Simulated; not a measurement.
**SiO2 (P3_121): Cr_Si, q = +1**

Aim: the structure, spin and electronic states of Cr_Si in SiO2 (P3_121) with charge +1. The model is a cell of 72 host atoms with 1 Si taken out and 1 Cr put in.

Program: an electronic-structure code. Level of theory: plane-wave PAW DFT, r2SCAN; relaxation and single points of a defect supercell at fixed charge in a uniform background. Results are calculated unless marked as measured.

## Step 1: The structure

The cell holds 72 atoms: 23 Si, 48 O and 1 Cr. Its edges and angles: a = 9.842 Å, b = 9.842 Å, c = 10.833 Å, α = 90.0°, β = 90.0°, γ = 120.0°. It derives from SiO2 (space group P3_121). Nearest the centre at fractional (0.266, 0.266, 0.500): Cr10 at 0.00 Å, O9 at 1.61 Å, O14 at 1.61 Å, O16 at 1.62 Å, O4 at 1.62 Å, Si30 at 3.06 Å, Si38 at 3.06 Å, Si12 at 3.06 Å. The cell carries charge +1.

Screening for the image-charge correction: ε∞ = (2.49, 2.49, 2.52), ε0 = (4.64, 4.64, 4.86), computed on the host (DFPT, PBEsol, on the r2SCAN cell), and a cell off the functional's own equilibrium shifts the ionic part.

The cell's shortest repeat is 9.8 Å.

Spin is on, and the cell's moment is fixed at 1 μB.

## Step 2: Geometry, r2SCAN

Each atom starts 0.05 Å or so off its site in a random direction: a symmetric start keeps its symmetry, and would miss off-centre moves and Jahn–Teller distortions. Forces are taken at one point at (¼, ¼, ¼). The cell holds 1 electron fewer than the neutral one, with a uniform background that keeps it neutral on the whole. The electron count is odd, so at least one spin is unpaired; this run locks the moment at 1 μB.

Contents of qp1_M1.relax/input.yaml:

```yaml
crystal:
  lattice:
    - [9.84220413, 0.0, 0.0]
    - [-4.92110207, 8.52359881, 0.0]
    - [0.0, 0.0, 10.83306953]
  atoms:
    - { symbol: Si, position: [0.26551436, 0.26551436, 0.0] }
    - { symbol: Si, position: [0.0, 0.23448564, 0.33333333] }
    - { symbol: Si, position: [0.23448564, 0.0, 0.16666667] }
    - { symbol: O, position: [0.13451903, 0.2066065, 0.39229212] }
    - { symbol: O, position: [0.2933935, 0.42791253, 0.05895878] }
    - { symbol: O, position: [0.07208747, 0.36548097, 0.22562545] }
    - { symbol: O, position: [0.2066065, 0.13451903, 0.10770788] }
    - { symbol: O, position: [0.36548097, 0.07208747, 0.27437455] }
    - { symbol: O, position: [0.42791253, 0.2933935, 0.44104122] }
    - { symbol: Cr, position: [0.26551436, 0.26551436, 0.5], spin: 1.0 }
    - { symbol: Si, position: [0.0, 0.23448564, 0.83333333] }
    - { symbol: Si, position: [0.23448564, 0.0, 0.66666667] }
    - { symbol: O, position: [0.13451903, 0.2066065, 0.89229212] }
    - { symbol: O, position: [0.2933935, 0.42791253, 0.55895878] }
    - { symbol: O, position: [0.07208747, 0.36548097, 0.72562545] }
    - { symbol: O, position: [0.2066065, 0.13451903, 0.60770788] }
    - { symbol: O, position: [0.36548097, 0.07208747, 0.77437455] }
    - { symbol: O, position: [0.42791253, 0.2933935, 0.94104122] }
    - { symbol: Si, position: [0.26551436, 0.76551436, 0.0] }
    - { symbol: Si, position: [0.0, 0.73448564, 0.33333333] }
    - { symbol: Si, position: [0.23448564, 0.5, 0.16666667] }
    - { symbol: O, position: [0.13451903, 0.7066065, 0.39229212] }
    - { symbol: O, position: [0.2933935, 0.92791253, 0.05895878] }
    - { symbol: O, position: [0.07208747, 0.86548097, 0.22562545] }
    - { symbol: O, position: [0.2066065, 0.63451903, 0.10770788] }
    - { symbol: O, position: [0.36548097, 0.57208747, 0.27437455] }
    - { symbol: O, position: [0.42791253, 0.7933935, 0.44104122] }
    - { symbol: Si, position: [0.26551436, 0.76551436, 0.5] }
    - { symbol: Si, position: [0.0, 0.73448564, 0.83333333] }
    - { symbol: Si, position: [0.23448564, 0.5, 0.66666667] }
    - { symbol: O, position: [0.13451903, 0.7066065, 0.89229212] }
    - { symbol: O, position: [0.2933935, 0.92791253, 0.55895878] }
    - { symbol: O, position: [0.07208747, 0.86548097, 0.72562545] }
    - { symbol: O, position: [0.2066065, 0.63451903, 0.60770788] }
    - { symbol: O, position: [0.36548097, 0.57208747, 0.77437455] }
    - { symbol: O, position: [0.42791253, 0.7933935, 0.94104122] }
    - { symbol: Si, position: [0.76551436, 0.26551436, 0.0] }
    - { symbol: Si, position: [0.5, 0.23448564, 0.33333333] }
    - { symbol: Si, position: [0.73448564, 0.0, 0.16666667] }
    - { symbol: O, position: [0.63451903, 0.2066065, 0.39229212] }
    - { symbol: O, position: [0.7933935, 0.42791253, 0.05895878] }
    - { symbol: O, position: [0.57208747, 0.36548097, 0.22562545] }
    - { symbol: O, position: [0.7066065, 0.13451903, 0.10770788] }
    - { symbol: O, position: [0.86548097, 0.07208747, 0.27437455] }
    - { symbol: O, position: [0.92791253, 0.2933935, 0.44104122] }
    - { symbol: Si, position: [0.76551436, 0.26551436, 0.5] }
    - { symbol: Si, position: [0.5, 0.23448564, 0.83333333] }
    - { symbol: Si, position: [0.73448564, 0.0, 0.66666667] }
    - { symbol: O, position: [0.63451903, 0.2066065, 0.89229212] }
    - { symbol: O, position: [0.7933935, 0.42791253, 0.55895878] }
    - { symbol: O, position: [0.57208747, 0.36548097, 0.72562545] }
    - { symbol: O, position: [0.7066065, 0.13451903, 0.60770788] }
    - { symbol: O, position: [0.86548097, 0.07208747, 0.77437455] }
    - { symbol: O, position: [0.92791253, 0.2933935, 0.94104122] }
    - { symbol: Si, position: [0.76551436, 0.76551436, 0.0] }
    - { symbol: Si, position: [0.5, 0.73448564, 0.33333333] }
    - { symbol: Si, position: [0.73448564, 0.5, 0.16666667] }
    - { symbol: O, position: [0.63451903, 0.7066065, 0.39229212] }
    - { symbol: O, position: [0.7933935, 0.92791253, 0.05895878] }
    - { symbol: O, position: [0.57208747, 0.86548097, 0.22562545] }
    - { symbol: O, position: [0.7066065, 0.63451903, 0.10770788] }
    - { symbol: O, position: [0.86548097, 0.57208747, 0.27437455] }
    - { symbol: O, position: [0.92791253, 0.7933935, 0.44104122] }
    - { symbol: Si, position: [0.76551436, 0.76551436, 0.5] }
    - { symbol: Si, position: [0.5, 0.73448564, 0.83333333] }
    - { symbol: Si, position: [0.73448564, 0.5, 0.66666667] }
    - { symbol: O, position: [0.63451903, 0.7066065, 0.89229212] }
    - { symbol: O, position: [0.7933935, 0.92791253, 0.55895878] }
    - { symbol: O, position: [0.57208747, 0.86548097, 0.72562545] }
    - { symbol: O, position: [0.7066065, 0.63451903, 0.60770788] }
    - { symbol: O, position: [0.86548097, 0.57208747, 0.77437455] }
    - { symbol: O, position: [0.92791253, 0.7933935, 0.94104122] }
  host:
    repeats: [2, 2, 2]
    atoms:
      - { symbol: Si, position: [0.53102872, 0.53102872, 0.0] }
      - { symbol: Si, position: [0.0, 0.46897128, 0.66666667] }
      # ... 7 more atoms of the perfect host
total_charge: 1
basis:
  ecutwfc: 500
  xc_grid: 2
hamiltonian:
  xc: r2scan
  pseudopotentials: { kind: paw, paw: { folder: soft_1 } }
kpoints:
  mp_grid: { grid: [1, 1, 1], shift: [0.25, 0.25, 0.25] }
magnetization:
  spin_polarized: true
  initial_magnetization: 1
  spin_locking: { lock_magnetization: hard }
scf:
  occupations: { method: fixed }
  max_iter: 80
output:
  forces: true
  charged_corrections:
    epsilon: [2.49, 2.49, 2.52]
    static_epsilon: [4.64, 4.64, 4.86]
    defect_position: [0.265514, 0.265514, 0.5]
relax:
  f_tol: 0.02
  max_steps: 80
  random_displacement: { amplitude: 0.05, seed: 2080 }
checkpoint:
  write: "../qp1_M1.relax.run"
  compress: false
  write_wavefunctions: true
  write_every: 100000
```

Started as:

```console
dft run input.yaml --threads 4 --pin off --max-ram 15073MiB --backend cpu --events-out ev --progress --plain --runs-dir out
```

Numbers of over 12 decimals in the logs are rounded to 6 here.

Output:

```text
[... repeated set-up lines and file paths are left out, and long positions are rounded to six places ...]
Warning: This run holds its total moment fixed (magnetization.spin_locking.lock_magnetization: hard) and mixes its density by anderson or broyden (scf.mixing.algorithm, typed or taken by auto). [...]
Engine: dft, aarch64-unknown-linux-gnu
Pseudopotentials: kind: paw
Pseudopotential: Si, paw, valence charge 4, recommended cutoff 500 eV (meta_gga), soft_1/Si.paw
Pseudopotential: O, paw, valence charge 6, recommended cutoff 500 eV (meta_gga), soft_1/O.paw
Pseudopotential: Cr, paw, valence charge 14, recommended cutoff 500 eV (meta_gga), soft_1/Cr.paw
Functional definition: r2SCAN
  parameter k0 = 0.174
  parameter k1 = 0.065
  parameter a1 = 4.9479
  exchange = r2scan_x(k0 = k0, k1 = k1, a1 = a1)
  correlation = r2scan_c
Crystal: 72 atoms, lattice volume = 908.797 Å³
Basis set: ecut = 500 eV, 23025 PW (Γ), exchange–correlation on 144×144×160 points (8 copies of the dense FFT grid, shifted against one another)
Bands: 269, of which v1, the nominal top of the filled ones, is band 197 counted from 1 (196 counted from 0)
Symmetry: 1 space group operations
k-points: 1
Non-local potential: Si, projectors of the file, l = 0: 2, l = 1: 2, l = 2: 1
Non-local potential: O, projectors of the file, l = 0: 2, l = 1: 2, l = 2: 1
Non-local potential: Cr, projectors of the file, l = 0: 3, l = 1: 2, l = 2: 3, l = 3: 1
PAW form: soft (Blöchl's): semilocal exchange-correlation on the pseudo side does not see the compensation charge
PAW frozen core: Si, regenerated for the run's functional (the file was generated under x = pbe(κ = 0.804, μ = 0.219515), c = pbe(β = 0.066725))
PAW frozen core: O, regenerated for the run's functional (the file was generated under x = pbe(κ = 0.804, μ = 0.219515), c = pbe(β = 0.066725))
PAW frozen core: Cr, regenerated for the run's functional (the file was generated under x = pbe(κ = 0.804, μ = 0.219515), c = pbe(β = 0.066725))
PAW one-centre angular grid: Si, 302 points (default); XC on 160 Gauss nodes
PAW one-centre angular grid: O, 302 points (default); XC on 160 Gauss nodes
PAW one-centre angular grid: Cr, 590 points (default); XC on 160 Gauss nodes
Initial density: superposition of atomic densities (chi_scale 0.1, normalization cell, long waves kept (reshape's long-wave potential 0.47 eV rms))
Starting moments: Σ|m| = 1 μB on 1 of 72 sites
Initial wavefunctions: pseudopotential atomic-orbital guess
Functional: x = r2scan, c = r2scan; τ floored in thin density (d = 2e-4 eV/Å³)
SCF iter   1: F=—  HF=-45492.675348 eV  |F-HF|=—  |Δ(HF+E_count)|=         —  Δρ=6.63e-2 (↑6.63e-2 ↓6.58e-2)  dr2=1.45e2  dr2_τ=4.06e0  dr2_m=1.63e-1  M=1.000 μB ∫|m|=1.231 μB  β_m=1.20  ethr=3.10e-3  ⟨swp⟩=5.0  Hψ=1746  notcnv=0  defer=136
preconditioner: auto → Resta (q_TF=auto, 2.373 Å⁻¹)  ε∞=2.7  [insulator: Δε(μ)=0.101 eV  Ē_g=18.745 eV  n_scr=212 (ndim 8)  ℏωp=24.2 eV  f_vac=0.005  ε∞_Penn≈2.7]
spin=Collinear: Resta preconditioning applied to the charge; magnetization (m = ρ↑ − ρ↓) channel mixes plain (no charge-response kernel on spin).
SCF iter   2: F=—  HF=-45463.682344 eV  |F-HF|=—  |Δ(HF+E_count)|=    2.90e1  Δρ=3.25e-2 (↑3.25e-2 ↓3.25e-2)  dr2=3.69e1  dr2_τ=4.27e-1  dr2_m=1.70e-3  M=1.000 μB ∫|m|=1.248 μB  β_m=1.20  ethr=3.10e-3  ⟨swp⟩=3.0  Hψ=959  notcnv=0  defer=140  κ⁻¹=1.0e0(r=1)
SCF iter   3: F=—  HF=-45461.136504 eV  |F-HF|=—  |Δ(HF+E_count)|=    2.55e0  Δρ=1.63e-2 (↑1.63e-2 ↓1.63e-2)  dr2=5.03e0  dr2_τ=9.18e-2  dr2_m=9.66e-4  M=1.000 μB ∫|m|=1.234 μB  β_m=1.20  ethr=3.10e-3  ⟨swp⟩=2.5  Hψ=797  notcnv=0  defer=141  κ⁻¹=5.7e-2(r=2)
SCF iter   4: F=—  HF=-45461.767791 eV  |F-HF|=—  |Δ(HF+E_count)|=   6.31e-1  Δρ=1.06e-2 (↑1.06e-2 ↓1.06e-2)  dr2=1.83e0  dr2_τ=4.15e-2  dr2_m=1.03e-3  M=1.000 μB ∫|m|=1.210 μB  β_m=1.20  ethr=1.28e-3  ⟨swp⟩=2.0  Hψ=559  notcnv=0  defer=141  κ⁻¹=1.6e-2(r=3)
SCF iter   5: F=—  HF=-45462.043209 eV  |F-HF|=—  |Δ(HF+E_count)|=   2.75e-1  Δρ=4.20e-3 (↑4.20e-3 ↓4.20e-3)  dr2=3.26e-1  dr2_τ=8.13e-3  dr2_m=8.63e-4  M=1.000 μB ∫|m|=1.225 μB  β_m=1.20  ethr=4.66e-4  ⟨swp⟩=2.0  Hψ=607  notcnv=0  defer=140  κ⁻¹=9.3e-3(r=4)
SCF iter   6: F=—  HF=-45462.121513 eV  |F-HF|=—  |Δ(HF+E_count)|=   7.83e-2  Δρ=1.14e-3 (↑1.14e-3 ↓1.09e-3)  dr2=3.00e-2  dr2_τ=6.95e-4  dr2_m=6.61e-5  M=1.000 μB ∫|m|=1.201 μB  β_m=1.20  ethr=8.29e-5  ⟨swp⟩=3.0  Hψ=816  notcnv=0  defer=141  κ⁻¹=1.4e-4(r=5)
SCF iter   7: F=—  HF=-45462.135533 eV  |F-HF|=—  |Δ(HF+E_count)|=   1.40e-2  Δρ=5.46e-4 (↑5.46e-4 ↓5.30e-4)  dr2=5.28e-3  dr2_τ=1.41e-4  dr2_m=7.11e-5  M=1.000 μB ∫|m|=1.200 μB  β_m=1.20  ethr=7.64e-6  ⟨swp⟩=3.0  Hψ=799  notcnv=0  defer=141  κ⁻¹=2.3e-5(r=6)
SCF iter   8: F=—  HF=-45462.139848 eV  |F-HF|=—  |Δ(HF+E_count)|=   4.31e-3  Δρ=3.46e-4 (↑3.46e-4 ↓2.78e-4)  dr2=1.75e-3  dr2_τ=3.98e-5  dr2_m=3.32e-5  M=1.000 μB ∫|m|=1.197 μB  β_m=1.20  ethr=1.34e-6  ⟨swp⟩=2.0  Hψ=872  notcnv=0  defer=141  κ⁻¹=1.1e-5(r=7)
SCF iter   9: F=—  HF=-45462.141939 eV  |F-HF|=—  |Δ(HF+E_count)|=   2.09e-3  Δρ=2.50e-4 (↑2.50e-4 ↓1.26e-4)  dr2=4.49e-4  dr2_τ=7.60e-6  dr2_m=4.43e-5  M=1.000 μB ∫|m|=1.197 μB  β_m=1.20  ethr=4.46e-7  ⟨swp⟩=2.0  Hψ=799  notcnv=0  defer=141  κ⁻¹=1.6e-6(r=8)
[...]
relax step   6: F+E_penalty+E_count = -45466.00455105 eV  Δ(F+E_penalty+E_count) = -3.490e-4 eV  max|allowed force component| = 1.530e-2 eV/Å  Δτ_max = 0.0077 Å  (9 SCF iters, accepted)
NSCF: frozen V_eff on 1 k-points
the band table was solved once a step of the walk had ended and its energy, with any forces and stress, was formed, with the checks that follow a solve (2928 applications of the Hamiltonian). They found nothing against the state; [...]
iter 1 solved again at ethr=1.34e-11 eV; its pass at ethr=3.10e-3 eV (dr2=5.27e-8 eV) is discarded
SCF iter   1: F=—  HF=-45466.004551 eV  |F-HF|=—  |Δ(HF+E_count)|=         —  Δρ=2.25e-6 (↑2.25e-6 ↓1.68e-6)  dr2=5.26e-8  dr2_τ=1.18e-9  dr2_m=1.25e-9  M=1.000 μB ∫|m|=1.270 μB  β_m=1.20  ethr=1.34e-11  ⟨swp⟩=1.0  Hψ=1498  notcnv=0
SCF iter   2: F=-45466.004551 eV  HF=-45466.004551 eV  |F-HF|=4.66e-8  |Δ(HF+E_count)|=   2.55e-8  Δρ=1.91e-6 (↑1.91e-6 ↓1.38e-6)  dr2=3.68e-8  dr2_τ=7.03e-10  dr2_m=9.30e-10  M=1.000 μB ∫|m|=1.270 μB  ethr=1.34e-11  ⟨swp⟩=3.0  Hψ=1043  notcnv=0
SCF 7 converged in 2 iterations: F = -45466.004551 eV  dr2 = 3.68e-8
NSCF: frozen V_eff on 1 k-points
the band table was solved once a step of the walk had ended and its energy, with any forces and stress, was formed, with the checks that follow a solve (1906 applications of the Hamiltonian). They found nothing against the state; [...]
SCF converged after 2 iterations
Stability not checked: this state was not tested for a lower state beside it, because the mixer in use, unlike msr1, does not test its closes by its own steps (another_mixer; see scf.mixing.algorithm and scf.lower_state_search)
Magnetization: 1.0000 μB (197.0000 up, 196.0000 down)
Absolute magnetization: 1.2851 μB (∫|ρ↑−ρ↓|, with the PAW one-centre terms)
Spin contamination: 0.0187 ħ² per cell (⟨S²⟩ above its minimum at these occupations)
Per-site moments (μB) at R_I (Å): [(2.334175301045839e-6, 0.665345), (0.000778733, 0.659098), (1.6240317000319027e-5, 0.664022), [... 69 left out ...]
Free energy (F): -45466.004551 eV
Harris-Foulkes:  -45466.004551 eV  (|F-HF|=4.66e-8)
Internal energy: -45466.004551 eV  (E = F + TS)
E sigma→0 (E₀):  -45466.004551 eV
Fermi energy:    3.124547 (↑ 3.124547, ↓ 2.118298) eV
--- Per-component energies (eV) ---
  E_band       = -2309.901108
  E_kinetic    = 9629.345572
  E_local      = -26006.289610  (includes V_loc(G=0)·N_el)
  E_nonlocal   = 3006.452035
  E_hartree    = 9758.057360
  E_xc         = -4767.181848
  E_vxc        = -6316.936843  (∫ρ·V_xc dr)
  E_paw        = -21105.137291  (= ΣΔE_a)
  E_vpaw       = -2535.807061  (= ΣTr[D̂ρ^β])
  E_aug_tail   = 0.014138  (compensation charges beyond the density's cutoff)
  E_vtau       = 397.206297  (kinetic-family band-sum trace: ∫τ·v_τ [+ j·A + Jᵃ·Aᵃ] dr)
  E_ewald      = -15977.701445
  E_core_change = -3.563462  (= ΣΔE_core)
  E_smearing   = -0.000000  (= −TS)
  E_closure    = 0.000000  (closes the sum)
  E_deformation_potential = 11.935281  (in the stress; not in F)
  Σ components = -45466.004551   (vs F -45466.004551, Δ=0.00e0)
--- Forces (eV/Å), atoms counted from 1 ---
  atom   1  Si     0.00064380    -0.00020383    -0.00076853
  atom   2  Si     0.00327047     0.00162399     0.00021459
  [... 1 atom left out ...]
  atom   4  O     -0.01049033    -0.00059528    -0.01533118
  [... 4 atoms left out ...]
  atom   9  O      0.00153309     0.00278289    -0.00062683
  atom  10  Cr     0.01188887     0.00601703     0.00086228
  [... 1 atom left out ...]
  atom  12  Si    -0.00055505     0.00377026    -0.00029467
  [... 1 atom left out ...]
  atom  14  O      0.00152543    -0.00251051     0.00036776
  [... 1 atom left out ...]
  atom  16  O      0.00045613    -0.00505111     0.01268530
  [... 13 atoms left out ...]
  atom  30  Si     0.00145059    -0.00011571    -0.00608889
  [... 1 atom left out ...]
  atom  32  O      0.00153189    -0.00404919     0.00001639
  [... 5 atoms left out ...]
  atom  38  Si    -0.00746264     0.00195684     0.00624375
  [... 34 atoms left out ...]
  max |Σ_I F_I| component: 2.59e-3 eV/Å
--- Charged-cell corrections in eV (Makov–Payne, q = +1.000 e, ε = [4.640, 4.640, 4.860]) ---
  F (periodic)     = -45466.004551  (uncorrected; the corrections below are reported, never added to it)
  E_corr1          = +0.447975  (monopole, q²α_M/2ε̄L, of the cell on which ε is isotropic)
  F Makov-Payne    = -45465.556577  (F + E_corr1; no measured alignment; for a localised charge, not one spread in a band: unchecked)
  no potential alignment in this run, which stands beside a crystal: run the host's input off dft write-host-input, and read the two finished runs by dft place-levels (neither reads a slab, a wire or a sheet, whose cell leaves a vacuum)
--- Band table (eV) ---
  k-point 0 ↑: bands = ["-73.5642", "-43.8280", "-43.7889", "-43.6130", [... 261 left out ...] "14.8566", "14.9046", "15.0015", "15.0725"]
  k-point 0 ↓: bands = ["-72.2616", "-42.9259", "-42.6544", "-41.7213", [... 261 left out ...] "14.8617", "14.9097", "15.0068", "15.0781"]
--- Relaxed structure (6 steps of the walk, 6 accepted, 0 SCFs on fresh bases) ---
  F+E_penalty+E_count = -45466.00455105 eV   max|allowed force component| = 1.530e-2 eV/Å
  atoms:
    - { symbol: Si, position: [0.267185, 0.266536, 0.000673] }
    - { symbol: Si, position: [-0.006881, 0.233739, 0.329551] }
    [... 1 atom left out ...]
    - { symbol: O, position: [0.134087, 0.204680, 0.385953] }
    [... 4 atoms left out ...]
    - { symbol: O, position: [0.441983, 0.293960, 0.448078] }
    - { symbol: Cr, position: [0.269234, 0.268646, 0.500724] }
    [... 1 atom left out ...]
    - { symbol: Si, position: [0.234363, -0.007566, 0.671799] }
    [... 1 atom left out ...]
    - { symbol: O, position: [0.294670, 0.441491, 0.553251] }
    [... 1 atom left out ...]
    - { symbol: O, position: [0.205328, 0.133441, 0.615453] }
    [... 13 atoms left out ...]
    - { symbol: Si, position: [0.230239, 0.505738, 0.671550] }
    [... 1 atom left out ...]
    - { symbol: O, position: [0.293690, 0.930342, 0.558200] }
    [... 5 atoms left out ...]
    - { symbol: Si, position: [0.506345, 0.229558, 0.329836] }
    [... 34 atoms left out ...]
```

Run time: 4.8 min. Hardware: 4 threads of Arm Neoverse V2, shared host; peak memory 3.7 GiB.

The steps of the relaxation:

| step | energy less that of the first step (eV) | largest force component (eV/Å) |
| --- | --- | --- |
| 1 | 0.0000 | 4.0161 |
| 2 | -2.2993 | 2.5739 |
| 3 | -3.8321 | 0.4387 |
| 4 | -3.8506 | 0.1152 |
| 5 | -3.8583 | 0.0299 |
| 6 | -3.8586 | 0.0153 |

The atoms that moved most (Å, from the sites as typed, ahead of the random displacement, the mean shift of all atoms taken out):

| atom | dx | dy | dz | length |
| --- | --- | --- | --- | --- |
| O14 | -0.057 | 0.123 | -0.069 | 0.152 |
| O9 | 0.133 | 0.012 | 0.069 | 0.151 |
| Si30 | -0.072 | 0.056 | 0.046 | 0.102 |
| Si38 | 0.084 | -0.035 | -0.045 | 0.102 |
| Si12 | 0.034 | -0.058 | 0.048 | 0.082 |
| Si2 | -0.066 | 0.001 | -0.048 | 0.082 |
| O16 | -0.010 | -0.002 | 0.077 | 0.077 |
| O4 | 0.003 | -0.009 | -0.076 | 0.077 |

The largest force component ends at 0.0153 eV/Å, within the tolerance of 0.02 eV/Å. The energy fell by 3.86 eV, counted from the randomly displaced start.

Neighbours of Cr10 at the end:

| atom | distance (Å) |
| --- | --- |
| O9 | 1.690 |
| O14 | 1.690 |
| O4 | 1.695 |
| O16 | 1.695 |
| Si30 | 3.148 |
| Si38 | 3.149 |
| Si2 | 3.164 |
| Si12 | 3.164 |

(Part 1 of 2 ends here.)

[Logs are printed without paths, hosts, clocks, repeated set-up lines and the standing remarks that a program may print on its own settings, such as how far it seeks lower states.]

[Hosts, paths, dates, database ids (printed as entryN), source tags and the programs' standing remarks are cut or masked in the printed files.]

[A defect's name tells the site on which it was built; relaxed atoms can leave that site.]

[For some hosts the program warned that the k-mesh of the response run may be too coarse for force constants and the static dielectric constant; such warnings are not shown here.]
